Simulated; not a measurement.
# CdSe (Cadmoselite): accuracy against cost in an optics calculation

Aim: the cheapest settings that give the static response of CdSe (Cadmoselite) within 1 % of the best run.

Program: an electronic-structure code. Level of theory: DFT, PBE, plane-wave PAW, default files, scalar-relativistic, independent-particle optical response without local fields. Results are calculated unless marked as measured.

The database entry behind the starting cell differs from later determinations by our own check (inner coordinate of an old entry), so it need not match the best structure at ambient conditions.

## Step 1: Set-up

The structure is hexagonal, space group P6_3mc (No. 186). The conventional cell has a = 4.300 Å, b = 4.300 Å, c = 7.020 Å, α = 90.00°, β = 90.00°, γ = 120.00°. Nearest to Cd lie 4 Se at 2.61 to 2.70 Å. Se has 4 Cd at 2.61 to 2.70 Å nearest. Farther neighbours and most contacts between anions are not listed.

## Step 2: Ground state and bands

The self-consistent density comes first; it also tells whether there is a gap, which decides the occupations and the need for a Drude term.

input.yaml

```yaml
crystal:
  lattice:
    - [4.3, 0.0, 0.0]
    - [-2.15, 3.7239092363, 0.0]
    - [0.0, 0.0, 7.02]
  atoms:
    - { symbol: Cd, position: [0.6666666667, 0.3333333333, 0.5] }
    - { symbol: Cd, position: [0.3333333333, 0.6666666667, 0.0] }
    - { symbol: Se, position: [0.6666666667, 0.3333333333, 0.885] }
    - { symbol: Se, position: [0.3333333333, 0.6666666667, 0.385] }
kpoints:
  mp_grid: { grid: [6, 6, 3] }
  band_path:
    path:
      - [[0.0, 0.0, 0.0], [0.5, 0.0, 0.0], [0.33333333, 0.33333333, 0.0], [0.0, 0.0, 0.0], [0.0, 0.0, 0.5], [0.5, 0.0, 0.5], [0.33333333, 0.33333333, 0.5], [0.0, 0.0, 0.5]]
      - [[0.5, 0.0, 0.5], [0.5, 0.0, 0.0]]
      - [[0.33333333, 0.33333333, 0.0], [0.33333333, 0.33333333, 0.5]]
    npoints: 5
scf:
  occupations: { method: fermi_dirac, width: 0.05 }
  n_extra_bands: 8
hamiltonian:
  xc: pbe
  pseudopotentials: { kind: paw }
output:
  forces: true
  stress: true
  populations: true
  write_bands: true
```

Started as:

```console
> dft run input.yaml --threads 4 --pin off --max-ram 8192MiB --backend cpu --events-out ev --progress --plain --runs-dir out
```

The log of the run:

```text
[...]
Crystal: 4 atoms, lattice volume = 112.410 Å³
Basis set: ecut = 420 eV, 2189 PW (Γ), exchange–correlation on 60×60×96 points (8 copies of the dense FFT grid, shifted against one another)
Bands: 44, of which v1, the nominal top of the filled ones, is band 36 counted from 1 (35 counted from 0)
[...]
Space group: P63mc (ITA 186), of the structure as read, at distance tolerance 4.8e-5 Å
k-points: 14 of 108 (time reversal used)
[...]
preconditioner: auto → Resta (q_TF=auto, 2.533 Å⁻¹)  ε∞=4.0  [insulator: Δε(μ)=0.690 eV  Ē_g=12.153 eV  σ=0.050 eV  W_gap=1.00  n_scr=34 (ndim 8)  ℏωp=21.0 eV  f_vac=0.201  D(μ)=0.00/eV (n_scr^D=0)  ε∞_Penn≈4.0]
[...]
SCF 1 converged in 6 iterations: F = -27449.505557 eV  dr2 = 8.83e-8
[...]
SCF converged after 6 iterations
Free energy (F): -27449.505557 eV
[...]
Fermi energy:    7.858078 eV
[...]
```

Elapsed: 3.7 s, on 4 threads of Arm Neoverse V2, shared host; peak memory 0.49 GiB; 14 s of CPU time.

There is a gap, 0.70 eV on the path, so no carriers' term is needed. The cell is left with a pressure of 3.0 GPa and forces up to 0.28 eV/Å, as it stands unrelaxed at this level.

## Step 3: Spectrum

The spectrum is a sum over vertical transitions between filled and empty bands at the fixed density, so many empty bands are needed.

input.yaml, the sections that differ from step 2:

```yaml
kpoints:
  mp_grid: { grid: [6, 6, 3] }
scf:
  occupations: { method: fixed }
output:
  optics:
    e_range: [0, 15]
    de: 0.05
    sigma: 0.15
    nscf_kmesh: { grid: [9, 9, 5] }
    bands: { spectra_wanted_up_to: 15 }
# crystal, hamiltonian: as in step 2
```

The log of the run:

```text
[...]
Crystal: 4 atoms, lattice volume = 112.410 Å³
Basis set: ecut = 420 eV, 2189 PW (Γ)
Bands: 44, of which v1, the nominal top of the filled ones, is band 36 counted from 1 (35 counted from 0)
[...]
k-points: 14 of 108 (time reversal used)
[...]
SCF 1 converged in 10 iterations: F = -27449.505568 eV  dr2 = 3.74e-12
[...]
SCF converged after 10 iterations
Free energy (F): -27449.505568 eV
[...]
Fermi energy:    7.478893 eV
[...]
(head of the table of spectra)
# eps_inf(xx yy zz) = 7.864872 7.864872 7.834573
# eps_inf_bands = all
# eps_inf_summed_bands(xx yy zz) = 7.736911 7.736911 7.705884
# eps_inf_completed(xx yy zz) = 7.864872 7.864872 7.834573
# k_sum = mesh_cells
# eps2_relative_error = 0.0004
# eps_inf_relative_error = 0.0038
# f_sum_n_eff(xx yy zz) = 25.149937 25.149937 25.069127 of n_electrons = 72.000000
# f_sum_n_eff_momentum_only(xx yy zz) = 19.127879 19.127879 19.037038
# n_bands = 74
# n_bands_set_by = photon_energy
# valid_up_to_ev = 24.655830
# evaluated_top_ev = 129.200000
# all_electron_strengths = true
# band_completion = completed
# lanczos_steps = 7
# wanted_up_to_ev = 15.000000
# change_inside_cells = 0.0003 (estimated)
```

The job ended after 66 s (4 threads; peak memory 1.4 GiB).

The Im ε by photon energy; read off at these points:

| photon energy (eV) | E ∥ x or y | E ∥ z |
| --- | --- | --- |
| 0.00 | 0 | 0 |
| 0.50 | 0.0184 | 0.0158 |
| 1.00 | 1.42 | 1.48 |
| 1.50 | 1.76 | 1.90 |
| 2.00 | 1.94 | 2.11 |
| 2.50 | 2.31 | 2.38 |
| 3.00 | 4.71 | 2.93 |
| 3.50 | 5.02 | 4.67 |
| 4.00 | 8.11 | 10.8 |
| 4.50 | 8.18 | 9.62 |
| 5.00 | 8.48 | 5.76 |
| 5.10 | 8.81 | 4.62 |
| 5.50 | 4.69 | 2.99 |
| 6.00 | 8.73 | 8.86 |
| 6.20 | 10.5 | 12.5 |
| 6.50 | 7.31 | 7.63 |
| 7.00 | 6.94 | 5.39 |
| 7.50 | 6.50 | 6.72 |
| 8.00 | 3.24 | 3.22 |
| 8.50 | 2.84 | 2.94 |
| 9.00 | 2.35 | 2.35 |
| 9.50 | 1.75 | 2.18 |
| 10.00 | 1.36 | 1.55 |
| 10.50 | 1.48 | 1.12 |
| 11.00 | 1.47 | 1.33 |
| 11.50 | 1.08 | 1.09 |
| 12.00 | 0.742 | 0.824 |
| 12.50 | 0.807 | 0.781 |
| 13.00 | 0.908 | 0.883 |
| 13.50 | 0.708 | 0.728 |
| 14.00 | 0.925 | 1.11 |
| 14.50 | 0.687 | 0.701 |
| 15.00 | 0.733 | 0.650 |

## Step 4: K-mesh of the sum at mesh points

A plain sum over mesh points converges slowly, because sharp features of the joint density of states are sampled at few places.

input.yaml: that of step 3 with these lines changed.

```diff
@@ -22,3 +22,4 @@
     sigma: 0.15
-    nscf_kmesh: { grid: [9, 9, 5] }
+    nscf_kmesh: { grid: [4, 4, 2] }
+    kdotp_interpolation: "off"
     bands: { spectra_wanted_up_to: 15 }
```

The other runs of the series differ from it in this setting alone.

| k-mesh of the sum at mesh points | electronic dielectric constant ε∞, mean over x, y and z (by symmetry where fewer were run) | against the last (%) | curve against the last (%) | time | memory (GiB) |
| --- | --- | --- | --- | --- | --- |
| 4×4×2 | 29.01 | +263.84 | 101.7 | 5.3 s | 0.5 |
| 5×5×3 | 16.59 | +108.04 | 58.5 | 6.5 s | 0.5 |
| 7×7×4 | 10.84 | +35.95 | 34.5 | 11 s | 0.59 |
| 9×9×5 | 9.119 | +14.38 | 23.2 | 15 s | 0.71 |
| 12×12×6 | 8.341 | +4.62 | 13.0 | 29 s | 1.1 |
| 16×16×9 | 7.973 | +0.00 | 0.0 | 55 s | 1.9 |

The curve's departure is the area between Im ε of a run and of the last, over the area under the last, as far as both reach. Times are for 4 threads of Arm Neoverse V2, shared host.

The Im ε, E ∥ x or y has structure finer than the step of the table below, so its rows give means over 0.5 eV, whole bins alone (the curve runs from 0 to 15 eV). Peaks (eV: height): 4×4×2 0.70: 87.1, 2.75: 17.8, 4.30: 29.9, 4.80: 16.6; 9×9×5 0.70: 6.89, 3.85: 8.42, 4.55: 12.1, 5.10: 8.36, 6.25: 10.6, 6.80: 8.07, 7.40: 7.35; 16×16×9 1.90: 2.63, 4.15: 9.22, 4.80: 8.97, 6.20: 10.0.

The runs together, line E ∥ x or y. Table of Im ε, E ∥ x or y by photon energy; means over each step:

| photon energy (eV) | 4×4×2 | 9×9×5 | 16×16×9 |
| --- | --- | --- | --- |
| 0.5 | 31.2 | 2.46 | 0.433 |
| 1.0 | 15.2 | 1.20 | 1.21 |
| 1.5 | 0 | 2.28 | 1.66 |
| 2.0 | 0 | 1.73 | 1.91 |
| 2.5 | 5.34 | 2.21 | 2.46 |
| 3.0 | 11.8 | 4.58 | 4.55 |
| 3.5 | 0.221 | 5.53 | 5.26 |
| 4.0 | 7.36 | 6.81 | 7.89 |
| 4.5 | 15.5 | 9.56 | 7.71 |
| 5.0 | 10.0 | 7.02 | 8.13 |
| 5.5 | 3.02 | 5.44 | 5.32 |
| 6.0 | 8.74 | 9.13 | 8.85 |
| 6.5 | 7.92 | 7.68 | 7.96 |
| 7.0 | 4.43 | 6.71 | 6.99 |
| 7.5 | 5.12 | 6.51 | 6.35 |
| 8.0 | 3.50 | 3.62 | 3.49 |
| 8.5 | 4.42 | 2.79 | 2.81 |
| 9.0 | 2.51 | 2.29 | 2.32 |
| 9.5 | 2.26 | 1.78 | 1.72 |
| 10.0 | 1.41 | 1.40 | 1.41 |
| 10.5 | 1.57 | 1.45 | 1.49 |
| 11.0 | 1.13 | 1.48 | 1.44 |
| 11.5 | 1.21 | 1.07 | 1.09 |
| 12.0 | 0.766 | 0.754 | 0.731 |
| 12.5 | 0.603 | 0.768 | 0.813 |
| 13.0 | 0.514 | 0.899 | 0.866 |
| 13.5 | 0.804 | 0.747 | 0.750 |
| 14.0 | 0.976 | 0.935 | 0.911 |
| 14.5 | 0.905 | 0.687 | 0.707 |

The last two runs still differ by 4.6 %, so the k-mesh of the sum at mesh points isn't converged to 1 % within this series. The curve still moves by 13 % between the last two runs.

## Step 5: K-mesh with k·p interpolation

Interpolation inside the mesh's cells should converge on much coarser meshes.

input.yaml: that of step 4 with these lines changed.

```diff
@@ -22,4 +22,3 @@
     sigma: 0.15
-    nscf_kmesh: { grid: [4, 4, 2] }
-    kdotp_interpolation: "off"
+    nscf_kmesh: { grid: [6, 6, 3] }
     bands: { spectra_wanted_up_to: 15 }
```

The other runs of the series differ from it in this setting alone.

| k-mesh with k·p interpolation | electronic dielectric constant ε∞, mean over x, y and z (by symmetry where fewer were run) | against the last (%) | main peak (eV) | curve against the last (%) | time | memory (GiB) |
| --- | --- | --- | --- | --- | --- | --- |
| 6×6×3 | 7.855 | +0.01 | 6.22 | 0.0 | 47 s | 1.1 |
| 9×9×4 | 7.855 | +0.01 | 6.22 | 0.0 | 68 s | 1.4 |
| 9×9×5 | 7.855 | +0.01 | 6.22 | 0.0 | 66 s | 1.4 |
| 15×15×7 | 7.854 | +0.00 | 6.22 | 0.0 | 2 min | 2.3 |

Times are for 4 threads of Arm Neoverse V2, shared host.

The runs together, line E ∥ x or y. The Im ε, E ∥ x or y by photon energy; read off at these points:

| photon energy (eV) | 6×6×3 | 9×9×5 | 15×15×7 |
| --- | --- | --- | --- |
| 0.00 | 0 | 0 | 0 |
| 0.50 | 0.0184 | 0.0184 | 0.0178 |
| 1.00 | 1.43 | 1.42 | 1.42 |
| 1.50 | 1.76 | 1.76 | 1.77 |
| 2.00 | 1.94 | 1.94 | 1.94 |
| 2.50 | 2.30 | 2.31 | 2.31 |
| 3.00 | 4.70 | 4.71 | 4.70 |
| 3.50 | 5.01 | 5.02 | 5.02 |
| 4.00 | 8.11 | 8.11 | 8.11 |
| 4.50 | 8.17 | 8.18 | 8.17 |
| 5.00 | 8.48 | 8.48 | 8.48 |
| 5.10 | 8.81 | 8.81 | 8.81 |
| 5.50 | 4.69 | 4.69 | 4.69 |
| 6.00 | 8.74 | 8.73 | 8.74 |
| 6.20 | 10.5 | 10.5 | 10.5 |
| 6.50 | 7.31 | 7.31 | 7.31 |
| 7.00 | 6.94 | 6.94 | 6.94 |
| 7.50 | 6.50 | 6.50 | 6.50 |
| 8.00 | 3.24 | 3.24 | 3.24 |
| 8.50 | 2.84 | 2.84 | 2.84 |
| 9.00 | 2.35 | 2.35 | 2.35 |
| 9.50 | 1.75 | 1.75 | 1.75 |
| 10.00 | 1.36 | 1.36 | 1.36 |
| 10.50 | 1.48 | 1.48 | 1.48 |
| 11.00 | 1.47 | 1.47 | 1.47 |
| 11.50 | 1.08 | 1.08 | 1.08 |
| 12.00 | 0.742 | 0.742 | 0.742 |
| 12.50 | 0.808 | 0.807 | 0.807 |
| 13.00 | 0.909 | 0.908 | 0.908 |
| 13.50 | 0.709 | 0.708 | 0.708 |
| 14.00 | 0.926 | 0.925 | 0.925 |
| 14.50 | 0.688 | 0.687 | 0.687 |
| 15.00 | 0.733 | 0.733 | 0.733 |

Even the cheapest run, 6×6×3, lies within 1 % of the last. The whole curve is within 5 % from 6×6×3 on.

## Step 6: Number of bands

Each empty band adds transitions at higher energy and a little to the static response.

input.yaml: that of step 5 with these lines changed.

```diff
@@ -22,3 +22,3 @@
     sigma: 0.15
-    nscf_kmesh: { grid: [6, 6, 3] }
-    bands: { spectra_wanted_up_to: 15 }
+    nscf_kmesh: { grid: [9, 9, 5] }
+    bands: { spectra_wanted_up_to: 6 }
```

The other runs of the series differ from it in this setting alone.

| number of bands | ε∞ from the summed bands alone | against the last (%) | main peak (eV) | time | memory (GiB) |
| --- | --- | --- | --- | --- | --- |
| 50 bands | 7.59 | -3.14 | 6.22 | 39 s | 1.1 |
| 60 bands | 7.674 | -2.06 | 6.22 | 52 s | 1.3 |
| 74 bands | 7.727 | -1.39 | 6.22 | 66 s | 1.4 |
| 107 bands | 7.799 | -0.47 | 6.22 | 1.8 min | 1.7 |
| 157 bands | 7.836 | +0.00 | 6.22 | 3.7 min | 2.2 |

Times are for 4 threads of Arm Neoverse V2, shared host.

The runs together, line E ∥ x or y. Table of Im ε, E ∥ x or y, 50 bands = 74 bands = 157 bands by photon energy; read off at these points:

| photon energy (eV) | Im ε, E ∥ x or y, 50 bands = 74 bands = 157 bands |
| --- | --- |
| 0.250 | 0 |
| 0.500 | 0.0184 |
| 0.750 | 0.644 |
| 1.000 | 1.42 |
| 1.250 | 1.66 |
| 1.500 | 1.77 |
| 1.750 | 1.85 |
| 2.000 | 1.94 |
| 2.250 | 2.08 |
| 2.500 | 2.31 |
| 2.750 | 3.17 |
| 3.000 | 4.71 |
| 3.250 | 4.70 |
| 3.500 | 5.02 |
| 3.750 | 6.72 |
| 4.000 | 8.11 |
| 4.250 | 7.83 |
| 4.500 | 8.18 |
| 4.750 | 7.64 |
| 5.000 | 8.49 |
| 5.100 | 8.82 |
| 5.250 | 7.34 |
| 5.500 | 4.69 |
| 5.750 | 5.91 |
| 6.000 | 8.73 |
| 6.200 | 10.5 |
| 6.250 | 10.5 |
| 6.500 | 7.31 |
| 6.750 | 7.26 |
| 7.000 | 6.94 |
| 7.250 | 6.61 |
| 7.500 | 6.50 |
| 7.750 | 5.25 |

From 107 bands on, the result stays within 1 % of the last run, at 49 % of its time. With the program's estimate for the higher bands added, the runs give 7.854 to 7.855, so the estimate removes most of this error.

## Step 7: Basis size

The basis has to describe filled and empty states alike.

input.yaml: that of step 6 with these lines changed.

```diff
@@ -17,2 +17,4 @@
   pseudopotentials: { kind: paw }
+basis:
+  ecutwfc: 230.0
 output:
@@ -23,2 +25,2 @@
     nscf_kmesh: { grid: [9, 9, 5] }
-    bands: { spectra_wanted_up_to: 6 }
+    bands: { spectra_wanted_up_to: 15 }
```

The other runs of the series differ from it in this setting alone.

| basis size | electronic dielectric constant ε∞, mean over x, y and z (by symmetry where fewer were run) | against the last (%) | main peak (eV) | curve against the last (%) | time | memory (GiB) |
| --- | --- | --- | --- | --- | --- | --- |
| 230 eV | 7.775 | -0.99 | 6.28 | 4.5 | 52 s | 1.4 |
| 290 eV | 7.825 | -0.36 | 6.24 | 1.1 | 56 s | 1.3 |
| 360 eV | 7.855 | +0.02 | 6.22 | 0.0 | 61 s | 1.4 |
| 420 eV | 7.855 | +0.02 | 6.22 | 0.0 | 66 s | 1.4 |
| 520 eV | 7.853 | +0.00 | 6.22 | 0.0 | 76 s | 1.6 |
| 670 eV | 7.853 | +0.00 | 6.22 | 0.0 | 91 s | 1.8 |

Times are for 4 threads of Arm Neoverse V2, shared host.

Even the cheapest run, 230 eV, lies within 1 % of the last. The whole curve is within 5 % from 230 eV on.

## Step 8: K-mesh of the static perturbation run

This series holds local fields and the functional's kernel, unlike the sums above. Perturbation theory needs no empty bands, but the field response converges with the mesh more slowly than the energy.

input.yaml, the sections that differ from step 7:

```yaml
kpoints:
  mp_grid: { grid: [4, 4, 2] }
dielectric:
  field_mesh: kpoints
# crystal, scf, hamiltonian: as in step 7
# basis: removed
# output: removed
```

The other runs of the series differ from it in this setting alone.

| k-mesh of the static perturbation run | electronic dielectric constant ε∞, mean over x, y and z (by symmetry where fewer were run) | against the last (%) | time | memory (GiB) |
| --- | --- | --- | --- | --- |
| 4×4×2 | 6.872 | -5.60 | 8.8 s | 0.59 |
| 5×5×3 | 7.052 | -3.12 | 15 s | 0.73 |
| 6×6×3 | 7.134 | -2.00 | 21 s | 0.86 |
| 8×8×5 | 7.28 | +0.00 | 58 s | 1.6 |

Times are for 4 threads of Arm Neoverse V2, shared host.

The last two runs still differ by 2.0 %, so the k-mesh of the static perturbation run isn't converged to 1 % within this series.

## Step 9: What came out

```json
{"k-mesh of the sum at mesh points": "not converged (7.973, 55 s)", "k-mesh with k·p interpolation": "6×6×3 (7.855, 47 s)", "number of bands": "107 bands (7.799, 1.8 min)", "basis size": "230 eV (7.775, 52 s)", "k-mesh of the static perturbation run": "not converged (7.280, 58 s)"}
```

What this shows: Settings that hold the static response within 1 %: number of bands (summed bands alone): 107 bands; basis size: 230 eV; k-mesh with k·p interpolation: 6×6×3. Not converged here: k-mesh of the sum at mesh points and k-mesh of the static perturbation run. The static response is most sensitive to the k-mesh of the sum at mesh points, where the cheapest run is off by 263.8 %. For the whole curve within 5 %: k-mesh with k·p interpolation: 6×6×3; basis size: 230 eV. Converging each setting alone doesn't prove that they hold together. Convergence concerns the numerics only. In the base spectrum excitons and phonon-assisted transitions are missing, and so are local fields; PBE gaps are as a rule too small, which pulls the onset down and ε∞ up. In the base run ε includes the program's bounded estimate of what the bands above those summed add. Besides steps told in other documents, this task had 1 step that ran out of time; those not told in a step above aren't shown.

[Logs are printed without paths, hosts, clocks, repeated set-up lines and the standing remarks that a program may print on its own settings, such as how far it seeks lower states.]

[Hosts, paths, dates, database ids (printed as entryN), source tags and the programs' standing remarks are cut or masked in the printed files.]
